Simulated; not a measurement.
# Optical response of a layer of Ga2TeS (model structure), part 2 of 2

A sheet has no bulk dielectric constant, so the results for Ga2TeS (model structure) are given per area. The structure is a model built here, which may or may not match a known phase.

DFT, PBE, plane-wave PAW, default files, scalar-relativistic, independent-particle optical response without local fields.

So far: Set-up; Relaxation.

## 3. Ground state and bands

The self-consistent density comes first; it also tells whether there is a gap, which decides the occupations and the need for a Drude term.

This step: DFT, PBE, plane-wave PAW, default files, scalar-relativistic, ground state.

Contents of input.yaml:

```yaml
crystal:
  lattice:
    - [3.8977709551, -2.9e-09, 0.0]
    - [-1.948885475, 3.3755686667, 0.0]
    - [0.0, 0.0, 33.5519239755]
  atoms:
    - { symbol: Te, position: [0.0, 0.0, 0.2354137336] }
    - { symbol: Ga, position: [0.6666666667, 0.3333333333, 0.3499386718] }
    - { symbol: Ga, position: [0.6666666667, 0.3333333333, 0.2763398136] }
    - { symbol: S, position: [0.0, 0.0, 0.3784334656] }
  periodic: [true, true, false]
kpoints:
  mp_grid: { grid: [8, 8, 1] }
  band_path:
    path:
      - [0.0, 0.0, 0.0]
      - [0.5, 0.0, 0.0]
      - [0.33333333, 0.33333333, 0.0]
      - [0.0, 0.0, 0.0]
    npoints: 20
scf:
  occupations: { method: fermi_dirac, width: 0.05 }
  n_extra_bands: 8
hamiltonian:
  xc: pbe
  pseudopotentials: { kind: paw }
output:
  forces: true
  stress: true
  populations: true
  write_bands: true
```

Run with:

```bash
> dft run input.yaml --threads 4 --pin off --max-ram 8192MiB --backend cpu --events-out ev --progress --plain --runs-dir out
```

Numbers of over 12 decimals in the logs are rounded to 6 here.

Log:

```text
[...]
Crystal: 4 atoms, lattice volume = 441.449 Å³
Basis set: ecut = 420 eV, 8729 PW (Γ), exchange–correlation on 54×54×450 points (8 copies of the dense FFT grid, shifted against one another)
Bands: 32, of which v1, the nominal top of the filled ones, is band 24 counted from 1 (23 counted from 0)
Symmetry: 6 space group operations
[...]
k-points: 10 of 64 (time reversal used)
[...]
SCF iter   1: F=—  HF=-15449.816151 eV  |F-HF|=—  |Δ(HF+E_count)|=         —  Δρ=9.81e-4  dr2=1.71e-2  ethr=1.77e-3  ⟨swp⟩=12.3  Hψ=2152  notcnv=0  defer=10
[...]
SCF iter   8: F=-15449.815815 eV  HF=-15449.815815 eV  |F-HF|=4.67e-8  |Δ(HF+E_count)|=   5.27e-7  Δρ=2.43e-6  dr2=2.48e-8  ethr=2.08e-10  ⟨swp⟩=17.6  Hψ=2303  notcnv=0
SCF 1 converged in 8 iterations: F = -15449.815815 eV  dr2 = 2.48e-8
[...]
NSCF: frozen V_eff on 61 k-points
SCF converged after 8 iterations
Free energy (F): -15449.815815 eV
[...]
Internal energy: -15449.815810 eV  (E = F + TS)
E sigma→0 (E₀):  -15449.815813 eV
Entropy (-TS):   -0.000005 eV (-0.001 meV/atom)
Fermi energy:    -4.734386 eV
[...]
--- Forces (eV/Å), atoms counted from 1 ---
  atom   1  Te     0.00000000     0.00000000    -0.00076581
  atom   2  Ga     0.00000000    -0.00000000    -0.00293535
  atom   3  Ga    -0.00000000    -0.00000000     0.00590587
  atom   4  S      0.00000000     0.00000000    -0.00223572
  max |Σ_I F_I| component: 3.10e-5 eV/Å
--- 2D stress c σ (N/m, compression-positive) ---
       -0.015048      -0.000000      -0.000000
        0.000000      -0.015048       0.000000
        0.000000       0.000000       0.000000
  P = ½ c Tr σ = -0.0150 N/m
--- Band table (eV; the first three rows and the last of 10) ---
  k-point 0: bands = [... 20 lower, -7.2494, -5.9115, -5.2092, -5.2092, -4.2942, -2.3321, -1.4233, -1.4233, ... 4 higher]
  k-point 1: bands = [... 20 lower, -7.4192, -6.4724, -5.7480, -5.5233, -3.6567, -2.1753, -1.3603, -1.1333, ... 4 higher]
  k-point 2: bands = [... 20 lower, -7.7794, -7.6311, -6.1133, -5.9070, -3.3582, -2.8542, -1.1287, -0.7248, ... 4 higher]
  k-point 9: bands = [... 20 lower, -8.6838, -7.8519, -7.1427, -6.9283, -3.1536, -2.7436, -1.1290, -0.5563, ... 4 higher]
  the weakly bound empty levels are not read free of the cell's end (no_gap_told)
--- Löwdin populations: 4 sites ---
  site symbol       q [e]
     0     Te     15.7876
     1     Ga     12.7639
     2     Ga     13.1710
     3      S      6.1472
  spilling = 0.002714 (of n_electrons = 48.000000)
```

Wall time 3.8 s (4 threads of AMD EPYC 9R45, shared host); peak memory 1.1 GiB.

Read-outs, printed or worked out from the files:

* free energy: -15449.8158 eV
* Fermi energy: -4.734 eV
* gap by band count: 0.9150 eV
* electrons: 48
* symmetry operations: 6
* gap on the path: 0.915 eV
* least direct gap on the path: 0.915 eV

There is a gap, 0.92 eV on the path, so no carriers' term is needed. The cell is left with forces up to 0.01 eV/Å after its relaxation.

Electronic bands along the path, in eV, zero at the Fermi level; v1 is the highest filled band, c1 the lowest empty one:

| point | v4 | v3 | v2 | v1 | c1 | c2 | c3 | c4 |
| --- | --- | --- | --- | --- | --- | --- | --- | --- |
| Γ | -2.52 | -1.18 | -0.47 | -0.47 | 0.44 | 2.40 | 3.31 | 3.31 |
| halfway | -3.04 | -2.90 | -1.38 | -1.17 | 1.38 | 1.88 | 3.61 | 4.01 |
| M | -3.47 | -2.55 | -2.20 | -2.00 | 0.77 | 1.47 | 3.00 | 3.56 |
| halfway | -3.59 | -3.11 | -2.36 | -2.19 | 1.40 | 2.14 | 3.18 | 3.84 |
| K | -4.14 | -2.98 | -2.51 | -2.18 | 1.54 | 1.96 | 3.74 | 4.41 |
| halfway | -3.50 | -2.82 | -2.23 | -1.21 | 1.96 | 2.37 | 3.27 | 3.78 |
| Γ | -2.52 | -1.18 | -0.47 | -0.47 | 0.44 | 2.40 | 3.31 | 3.31 |

## 4. Spectrum

With the density converged, the vertical transitions are summed over the zone.

This step: DFT, PBE, plane-wave PAW, default files, scalar-relativistic, independent-particle optical response without local fields.

input.yaml, the sections that differ from step 3:

```yaml
kpoints:
  mp_grid: { grid: [8, 8, 1] }
scf:
  occupations: { method: fixed }
output:
  optics:
    e_range: [0, 12]
    de: 0.05
    sigma: 0.1
    nscf_kmesh: { grid: [15, 15, 1] }
    bands: { spectra_wanted_up_to: 12 }
# crystal, hamiltonian: as in step 3
```

Log:

```text
[...]
Crystal: 4 atoms, lattice volume = 441.449 Å³
Basis set: ecut = 420 eV, 8729 PW (Γ)
Bands: 29, of which v1, the nominal top of the filled ones, is band 24 counted from 1 (23 counted from 0)
Symmetry: 6 space group operations
[...]
k-points: 10 of 64 (time reversal used)
[...]
SCF iter   1: F=—  HF=-15449.817770 eV  |F-HF|=—  |Δ(HF+E_count)|=         —  Δρ=8.64e-4  dr2=1.58e-2  ethr=1.77e-3  ⟨swp⟩=7.5  Hψ=1359  notcnv=0  defer=29
[...]
SCF iter  14: F=-15449.815830 eV  HF=-15449.815830 eV  |F-HF|=3.64e-12  |Δ(HF+E_count)|=  2.18e-11  Δρ=1.49e-8  dr2=3.21e-12  ethr=1.00e-12  ⟨swp⟩=17.9  Hψ=1501  notcnv=0
SCF 1 converged in 14 iterations: F = -15449.815830 eV  dr2 = 3.21e-12
[...]
output.optics: what the bands over the 79 summed would add to eps1, eps2 and the energy-loss function is held between a lower and an upper bound (7 Lanczos steps). eps1, eps2 and their loss function (loss_summed_bands) are given on every row as the summed bands alone make them. Along an axis, on a row where the two bounds hold the loss function to about 1 % of the greater of itself and 0.5 % of |1/eps|, its cell (loss_completed) is given, with the completed eps1 and eps2 that it is formed of (a cell that is left empty reads nan in the table and null in the record). The two bounds hold it so along every axis on all 241 rows up to 12.000 eV. [rest of the remark cut]
SCF converged after 14 iterations
Free energy (F): -15449.815830 eV
[...]
Internal energy: -15449.815830 eV  (E = F + TS)
E sigma→0 (E₀):  -15449.815830 eV
Fermi energy:    -5.209234 eV
[...]
--- Band table (eV; the first three rows and the last of 10) ---
  k-point 0: bands = [... 20 lower, -7.2493, -5.9115, -5.2092, -5.2092, -4.2942, -2.3321, -1.4233, -1.4233, ... 1 higher]
  k-point 1: bands = [... 20 lower, -7.4192, -6.4724, -5.7480, -5.5233, -3.6566, -2.1752, -1.3602 (-1.3602°), -1.1332, ... 1 higher]
  k-point 2: bands = [... 20 lower, -7.7793, -7.6311, -6.1133, -5.9070, -3.3581, -2.8542, -1.1286 (-1.1286°), -0.7248, ... 1 higher]
  k-point 9: bands = [... 20 lower, -8.6838, -7.8519, -7.1427, -6.9283, -3.1536, -2.7436, -1.1289, -0.5562, ... 1 higher]
  ° read free of the cell's end (the report's vacuum.weakly_bound_levels)
```

The job ended after 29 s (4 threads; peak memory 1.6 GiB; 1.8 min of CPU time).

This step gave:

* static polarisability along x: 5.650 Å
* onset (0.5 % absorbance, or the direct gap if higher): 2.385 eV
* strongest absorbance peak: 3.427 eV
* peak absorbance: 27.41 %
* least direct gap on the mesh: 0.9150 eV
* bands summed: 79
* spectra valid up to: 18.29 eV
* program's estimate of the k-sum error in Im epsilon: 0.04 %
* electrons in the f-sum: 19.77

The absorbance of the free sheet, E ∥ x or y has structure finer than the step of the table below, so its rows give means over 0.25 eV, whole bins alone (the curve runs from 0 to 12 eV). Peaks (eV: height): 3.450: 27.3, 4.400: 25.1, 5.650: 21.0.

Table of absorbance of the free sheet, E ∥ x or y by photon energy; means over each step:

| photon energy (eV) | absorbance of the free sheet, E ∥ x or y (%) |
| --- | --- |
| 0.50 | 0 |
| 0.75 | 0.0302 |
| 1.00 | 0.346 |
| 1.25 | 0.279 |
| 1.50 | 0.209 |
| 1.75 | 0.394 |
| 2.00 | 0.472 |
| 2.25 | 0.443 |
| 2.50 | 1.27 |
| 2.75 | 4.25 |
| 3.00 | 7.91 |
| 3.25 | 18.5 |
| 3.50 | 24.9 |
| 3.75 | 18.7 |
| 4.00 | 18.0 |
| 4.25 | 21.5 |
| 4.50 | 23.5 |
| 4.75 | 19.3 |
| 5.00 | 19.3 |
| 5.25 | 17.6 |
| 5.50 | 18.1 |
| 5.75 | 19.3 |
| 6.00 | 15.2 |
| 6.25 | 13.6 |
| 6.50 | 13.9 |
| 6.75 | 13.3 |
| 7.00 | 12.1 |
| 7.25 | 12.0 |
| 7.50 | 9.88 |
| 7.75 | 8.33 |
| 8.00 | 8.66 |
| 8.25 | 8.14 |
| 8.50 | 6.98 |
| 8.75 | 6.87 |
| 9.00 | 7.89 |
| 9.25 | 7.45 |
| 9.50 | 6.74 |
| 9.75 | 5.52 |
| 10.00 | 4.93 |
| 10.25 | 4.32 |
| 10.50 | 4.75 |
| 10.75 | 4.28 |
| 11.00 | 4.21 |
| 11.25 | 3.94 |
| 11.50 | 3.27 |
| 11.75 | 3.07 |

The Im polarisability per area, E ∥ x or y has structure finer than the step of the table below, so its rows give means over 0.5 eV, whole bins alone (the curve runs from 0 to 12 eV). Peaks (eV: height): 3.40: 18.1, 4.40: 12.3.

Im polarisability per area, E ∥ x or y against photon energy; means over each step:

| photon energy (eV) | Im polarisability per area, E ∥ x or y (Å) |
| --- | --- |
| 0.5 | 6.1e-4 |
| 1.0 | 0.403 |
| 1.5 | 0.260 |
| 2.0 | 0.366 |
| 2.5 | 0.944 |
| 3.0 | 5.14 |
| 3.5 | 14.1 |
| 4.0 | 9.02 |
| 4.5 | 10.4 |
| 5.0 | 7.45 |
| 5.5 | 6.53 |
| 6.0 | 4.98 |
| 6.5 | 3.84 |
| 7.0 | 3.17 |
| 7.5 | 2.36 |
| 8.0 | 1.86 |
| 8.5 | 1.42 |
| 9.0 | 1.46 |
| 9.5 | 1.15 |
| 10.0 | 0.819 |
| 10.5 | 0.706 |
| 11.0 | 0.628 |
| 11.5 | 0.477 |

The Re polarisability per area, E ∥ x or y by photon energy:

| photon energy (eV) | Re polarisability per area, E ∥ x or y (Å) |
| --- | --- |
| 0.0 | 5.65 |
| 0.5 | 5.78 |
| 1.0 | 6.10 |
| 1.5 | 6.31 |
| 2.0 | 7.17 |
| 2.5 | 9.80 |
| 3.0 | 12.4 |
| 3.5 | 2.66 |
| 4.0 | 3.13 |
| 4.5 | -1.44 |
| 5.0 | -1.66 |
| 5.5 | -0.887 |
| 6.0 | -3.53 |
| 6.5 | -2.21 |
| 7.0 | -2.96 |
| 7.5 | -3.11 |
| 8.0 | -2.22 |
| 8.5 | -2.12 |
| 9.0 | -1.67 |
| 9.5 | -1.92 |
| 10.0 | -1.74 |
| 10.5 | -1.44 |
| 11.0 | -1.36 |
| 11.5 | -1.26 |
| 12.0 | -1.11 |

## 5. Static response with local fields

Perturbation theory gives the static response with local fields and the functional's kernel, and it needs no empty bands.

This step: DFT, PBE, plane-wave PAW, default files, scalar-relativistic, static field response by perturbation theory with local fields.

Changes to input.yaml since step 4:

```diff
@@ -18,8 +18,2 @@
   pseudopotentials: { kind: paw }
-output:
-  optics:
-    e_range: [0, 12]
-    de: 0.05
-    sigma: 0.1
-    nscf_kmesh: { grid: [15, 15, 1] }
-    bands: { spectra_wanted_up_to: 12 }
+dielectric: {}
```

Log:

```text
[...]
Crystal: 4 atoms, lattice volume = 441.449 Å³
Basis set: ecut = 420 eV, 8729 PW (Γ), exchange–correlation on 54×54×450 points (8 copies of the dense FFT grid, shifted against one another)
Bands: 29, of which v1, the nominal top of the filled ones, is band 24 counted from 1 (23 counted from 0)
Symmetry: 6 space group operations
k-points: 21 of 64 (irreducible under 2 space group operations, time reversal used)
[...]
SCF iter   1: F=—  HF=-15449.817216 eV  |F-HF|=—  |Δ(HF+E_count)|=         —  Δρ=8.64e-4  dr2=1.60e-2  ethr=1.77e-3  ⟨swp⟩=7.7  Hψ=2874  notcnv=0  defer=62
[...]
SCF iter  11: F=-15449.815814 eV  HF=-15449.815814 eV  |F-HF|=2.22e-10  |Δ(HF+E_count)|=   1.91e-9  Δρ=1.20e-7  dr2=4.96e-11  ethr=1.00e-12  ⟨swp⟩=20.0  Hψ=3602  notcnv=0
SCF 1 converged in 11 iterations: F = -15449.815814 eV  dr2 = 4.96e-11
[...]
DFPT response loops at Γ: preconditioner auto → none (the input reference at scf.mixing.eps_inf says where Resta's filter doesn't serve); β = 0.50; Broyden in place of MSR1
── the response to a field inside a basis, on 12×12×1 k-points: an SCF that follows is theirs, and a resumed run solves both again ──
Bands: 25, of which v1, the nominal top of the filled ones, is band 24 counted from 1 (23 counted from 0)
k-points: 42 of 144 (irreducible under 2 space group operations, time reversal used)
[...]
Eigensolver: Dense (42 Hₖ)
SCF iter   1: F=—  HF=-15449.804797 eV  |F-HF|=—  |Δ(HF+E_count)|=         —  Δρ=9.29e-5  dr2=2.47e-5  ethr=1.00e-1
[...]
SCF iter   5: F=-15449.804802 eV  HF=-15449.804802 eV  |F-HF|=5.62e-9  |Δ(HF+E_count)|=   1.00e-8  Δρ=2.36e-6  dr2=2.96e-8  ethr=7.48e-10
SCF 1 converged in 5 iterations: F = -15449.804802 eV  dr2 = 2.96e-8
[...]
SCF converged after 11 iterations
Free energy (F): -15449.815814 eV
[...]
Internal energy: -15449.815814 eV  (E = F + TS)
E sigma→0 (E₀):  -15449.815814 eV
Fermi energy:    -5.209311 eV
[...]
--- Band table (eV; the first three rows and the last of 21) ---
  k-point 0: bands = [... 20 lower, -7.2494, -5.9116, -5.2093, -5.2093, -4.2943, -2.3322, -1.4234, -1.4234, ... 1 higher]
  k-point 1: bands = [... 20 lower, -7.4193, -6.4725, -5.7481, -5.5233, -3.6567, -2.1753, -1.3604 (-1.3604°), -1.1333, ... 1 higher]
  k-point 2: bands = [... 20 lower, -7.7794, -7.6312, -6.1134, -5.9071, -3.3582, -2.8543, -1.1288 (-1.1288°), -0.7249, ... 1 higher]
  k-point 20: bands = [... 20 lower, -8.3333, -8.2134, -7.1864, -6.5989, -2.8880, -2.6338, -1.3790, -0.6755, ... 1 higher]
  ° read free of the cell's end (the report's vacuum.weakly_bound_levels)
--- Dielectric response (ions clamped): 3 representative field directions + reference, inside a basis on a mesh of 144 k-points (Σ response iterations 21) ---
  ε∞ (high-frequency dielectric tensor):
        2.959312     0.000000     0.000000
        0.000000     2.959312    -0.000000
        0.000000    -0.000000     1.204841
  α∞ (the layer's polarisability for a field applied outside it; Å, Gaussian; ε∞ is over the cell's 33.552 Å):
        5.231318     0.000000     0.000000
        0.000000     5.231318    -0.000000
        0.000000    -0.000000     0.546921
  Born effective charges Z* (e; rows j = field, columns β = displacement):
    site 0:
        -1.92430   -0.00000    0.00000
         0.00000   -1.92430   -0.00000
        -0.00000    0.00000   -0.12241
    site 1:
         2.51012    0.00000    0.00000
         0.00000    2.51012   -0.00000
        -0.00000    0.00000    0.18484
    site 2:
         2.00491    0.00000   -0.00000
        -0.00000    2.00491   -0.00000
        -0.00000   -0.00000    0.10961
    site 3:
        -2.59073   -0.00000    0.00000
        -0.00000   -2.59073    0.00000
         0.00000    0.00000   -0.17205
  Z* charge neutrality: 9.005e-3 e pre-enforcement
  solved inside a basis spanned on kpoints, on 12×12×1 k-points, its susceptibility summed on 16×16×2: ε∞ is read to err by 1.4e-2, Z* by 2.9e-2 e (field_mesh: kpoints solves on kpoints); Z* is corrected for what the basis lacks
```

Wall time 30 s (4 threads); peak memory 2 GiB.

Read-outs, printed or worked out from the files:

| Quantity | Value |
| --- | --- |
| static polarisability along x | 5.231 Å |

Polarisability per area with local fields (Å):

```
5.23 0.00 0.00
0.00 5.23 0.00
0.00 0.00 0.55
```

Diagonal elements. Born, by row:

| atom | Z*xx (e) | Z*yy (e) | Z*zz (e) |
| --- | --- | --- | --- |
| Te1 | -1.924 | -1.924 | -0.122 |
| Ga2 | 2.51 | 2.51 | 0.185 |
| Ga3 | 2.005 | 2.005 | 0.11 |
| S4 | -2.591 | -2.591 | -0.172 |

The principal values of the polarisability per area with local fields are 0.55, 5.23 and 5.23 Å.

## 6. Summary of results

| Item | Value |
| --- | --- |
| gap on the path | 0.915 eV |
| least direct gap on the path | 0.915 eV |
| static polarisability along x | 5.65 Å |
| onset (0.5 % absorbance, or the direct gap if higher) | 2.39 eV |
| strongest absorbance peak | 3.43 eV |
| peak absorbance | 27.4 % |
| static polarisability along x (static response with local fields) | 5.23 Å |

**Reading.** At this level (PBE, independent particles) the Ga2TeS sheet has a static in-plane polarisability of 5.65 Å (5.23 Å with local fields) and absorbs 0.4 % of green light at normal incidence. The gap on the path is direct, 0.92 eV. The absorbance passes 0.5 % only at 2.39 eV, 1.47 eV above the least direct gap: the lowest transitions are weak or forbidden for this polarisation, or few states take part. In the base run the highest peak of the absorbance is 27.4 % of normally incident light, at 3.43 eV (E ∥ x, up to 12 eV). With local fields and the functional's kernel the static response is 5.23 against 5.65 for independent particles (-7 %). In the base spectrum excitons and phonon-assisted transitions are missing, and so are local fields; PBE gaps are as a rule too small, which pulls the onset down and the polarisability up. In the base run ε includes the program's bounded estimate of what the bands above those summed add. Spin-orbit coupling is left out although heavy atoms are present. In the base run the cell is 33.6 Å high, and the in-plane polarisability is (ε − 1) times that height over 4π; a run in another cell uses its own height.

[Logs are printed without paths, hosts, clocks, repeated set-up lines and the standing remarks that a program may print on its own settings, such as how far it seeks lower states.]

[Hosts, paths, dates, database ids (printed as entryN), source tags and the programs' standing remarks are cut or masked in the printed files.]
